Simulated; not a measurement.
# Monolayer DyClO: surface electronic structure, part 4 of 4

Aim: the bands that angle-resolved photoemission would see on monolayer DyClO, and the vacuum level. Spin–orbit coupling is left out of the bands unless a step names it.

DFT, LDA+U, plane-wave PAW, default files, scalar-relativistic.

So far, gap on the k-mesh (eV): step 2 (the crystal that the slab is cut from) 3.67.

In doubt: a part-filled 4f shell, where there is one, can sit in one of many states, so energies may not be the lowest and differences between runs may mislead; derivatives with an open 4f shell can jump between states, which bears on forces and vibrations.

## Step 4: Bands by layer (continued)

The intensity has structure finer than the step of the table below, so its rows give means over 1 eV, whole bins alone (the curve runs from -23.7 to 1.45 eV). Peaks (eV: height): Cl K-beta -1.1: 100.0; Cl K-beta, E along x -1.2: 96.8; Cl K-beta, E along y -1.2: 93.4; Cl K-beta, E along z -1.0: 112; Cl L2,3 -13.0: 99.1.

Shapes are the site's partial DOS without matrix elements, which overweights lines from ligand s bands. Table of intensity by emission energy less the core level's binding energy, zero at the valence-band maximum; means over each step; 7 of 9 lines; values in % of the unpolarised maximum:

```
emission energy less the core level's binding energy (eV)  Cl K-beta  Cl K-beta, E along x  Cl K-beta, E along y  Cl K-beta, E along z  Cl L2,3     O K  O K, E along x
                                                      -23      0.128                 0.126                 0.125                 0.135    0.112   0.135           0.136
                                                      -22      0.267                 0.258                 0.254                 0.288    0.265   0.526           0.534
                                                      -21      0.424                 0.414                 0.417                 0.441    0.465    1.30            1.30
                                                      -20      0.415                 0.405                 0.409                 0.432    0.543    1.32            1.35
                                                      -19      0.289                 0.295                 0.300                 0.273    0.385   0.780           0.761
                                                      -18      0.169                 0.170                 0.171                 0.167    0.344   0.172           0.171
                                                      -17      0.155                 0.153                 0.153                 0.158    0.513  0.0945          0.0952
                                                      -16      0.173                 0.166                 0.167                 0.185     1.02  0.0826          0.0852
                                                      -15      0.208                 0.198                 0.198                 0.228     2.57   0.103           0.114
                                                      -14      0.226                 0.215                 0.215                 0.248     10.3  0.0879          0.0885
                                                      -13      0.280                 0.252                 0.252                 0.336     67.7   0.123           0.113
                                                      -12      0.296                 0.286                 0.286                 0.315     11.0  0.0987          0.0988
                                                      -11      0.347                 0.345                 0.345                 0.352     2.06   0.112           0.113
                                                      -10      0.432                 0.432                 0.432                 0.434    0.877   0.139           0.142
                                                       -9      0.560                 0.560                 0.560                 0.560    0.487   0.183           0.187
                                                       -8      0.760                 0.761                 0.761                 0.758    0.313   0.259           0.265
                                                       -7       1.11                  1.11                  1.11                  1.10    0.226   0.437           0.452
                                                       -6       1.85                  1.87                  1.86                  1.82    0.318    1.59            1.65
                                                       -5       3.36                  3.38                  3.42                  3.27    0.212    2.09            2.09
                                                       -4       9.61                  9.77                  9.76                  9.31    0.286    10.1            10.6
                                                       -3       34.7                  34.1                  34.2                  35.9     1.15    61.9            65.7
                                                       -2       73.1                  75.7                  76.1                  67.5     1.13    56.3            55.5
                                                       -1       91.2                  89.3                  87.1                  97.3    0.496    69.8            74.4
                                                        0       33.4                  32.5                  34.3                  33.4    0.104    31.8            22.2
```

The spectra weight each projected shell by its atomic cross section (Dirac–Hartree–Slater) and angular factor, for unpolarised light with the analyser at 54.7° from the beam. Broadening, on top of any smearing of the DOS itself: a Gaussian of 0.1 eV and a Lorentzian of 0.05 eV plus 0.03 times the binding energy (full widths), Fermi edge at 20 K. Each atom is damped by exp[−depth/(λ cos θ)], θ = 75° from the normal, λ from the universal curve. Curves are cut 10 eV under the photon energy, above any shell that the free atom's threshold puts out of reach, or at the lower edge of the window: 11.2 eV at 21.2 eV, 23.7 eV at 40.8 eV, 23.7 eV at 400 eV, 23.7 eV at 1486.7 eV and 23.7 eV at 5414.7 eV. Dipole terms alone, which is rough above 3 keV; no background, satellites or final-state effects.

How the area divides among the shells (%):

```
shell  21.2 eV  40.8 eV  400 eV  1486.7 eV  5414.7 eV
Cl 3s      0.0      6.2     2.6        5.1        8.3
Cl 3p     57.0     12.0     6.1        4.7        2.4
Dy 5p      0.0     31.9     3.7       20.9       65.4
Dy 5d      8.6      4.4     0.4        2.0        2.7
Dy 4f      3.4     17.3    83.6       63.4       17.3
 O 2s      0.0      2.2     2.1        3.0        3.1
 O 2p     31.0     26.0     1.5        0.6        0.2
```

Regions along c: top from 12.2 to 17.7 Å, middle from 9.1 to 12.2 Å. The top region's edge passes close to a layer, so the weights are only a guide.

The largest force component on a free atom is 0.085 eV/Å. The relaxation held a dispersion term that this run leaves out, so the two needn't agree; the term doesn't enter the levels.

## Step 5: Outcome

```
ionisation potential          : 7.93 eV
electron affinity (Kohn–Sham) : 4.08 eV
```

What this shows: The valence top of monolayer DyClO lies 7.93 eV below the vacuum and the lowest empty level 4.08 eV. The scalar-relativistic gap is 0.19 eV wider than in the crystal as given, the usual direction, since the bands that disperse along the stacking narrow in few sheets; relaxation of the sheet may add to it. At 21.2 eV the valence spectrum has its highest listed peaks within 10.8 eV at 0.7 eV (Cl 3p), 1.1 eV (Cl 3p), 1.9 eV (Cl 3p) and 2.5 eV (mixed, O 2p leading). At 1486.7 eV the valence spectrum has its highest listed peaks within 13 eV at 1.9 eV (Dy 4f), 4.8 eV (Dy 4f) and 5.8 eV (Dy 4f). The shell named is the one with most of the intensity, cross sections included, not always the one with most states there. The state is magnetic, reached from one typed start. The structure comes from a computed Materials Project entry, not from a measurement. The in-plane lattice is the parent's, not this functional's own, and band edges are sensitive to such strain. Band theory can't give the multiplets or the screened and unscreened peaks that open f shells show in photoemission, so the f part is a rough guide. Spin–orbit coupling is left out, which matters for the heavy atoms here. The affinity uses the Kohn–Sham gap, which is too small, so the true affinity is lower and the true ionisation potential usually higher.

Measured cost of the runs behind these results (DyClO, 6 atoms, cutoff 420 eV), all on 4 threads of AMD EPYC 9R45 (Zen 5), shared host:

| run | level | k-mesh | dense mesh | wall time |
| --- | --- | --- | --- | --- |
| SCF, fields at the nuclei and DOS | LDA+U, spin-polarised | 8×8×8 | 12×12×12 | 48 s |
| relaxation of atoms | LDA+U+D3(BJ), spin-polarised | 6×6×1 | – | 2.8 min |
| SCF, states at listed k-points, fields at the nuclei and DOS | LDA+U, spin-polarised | 12×12×1 | – | 86 s |

[Logs are printed without paths, hosts, clocks, repeated set-up lines and the standing remarks that a program may print on its own settings, such as how far it seeks lower states.]

[Hosts, paths, dates, database ids (printed as entryN), source tags and the programs' standing remarks are cut or masked in the printed files.]

[Maps of the electrostatic potential energy from the program leave out the sawtooth potential of an applied field or a dipole correction, so their vacuum need not be flat; work functions include it.]
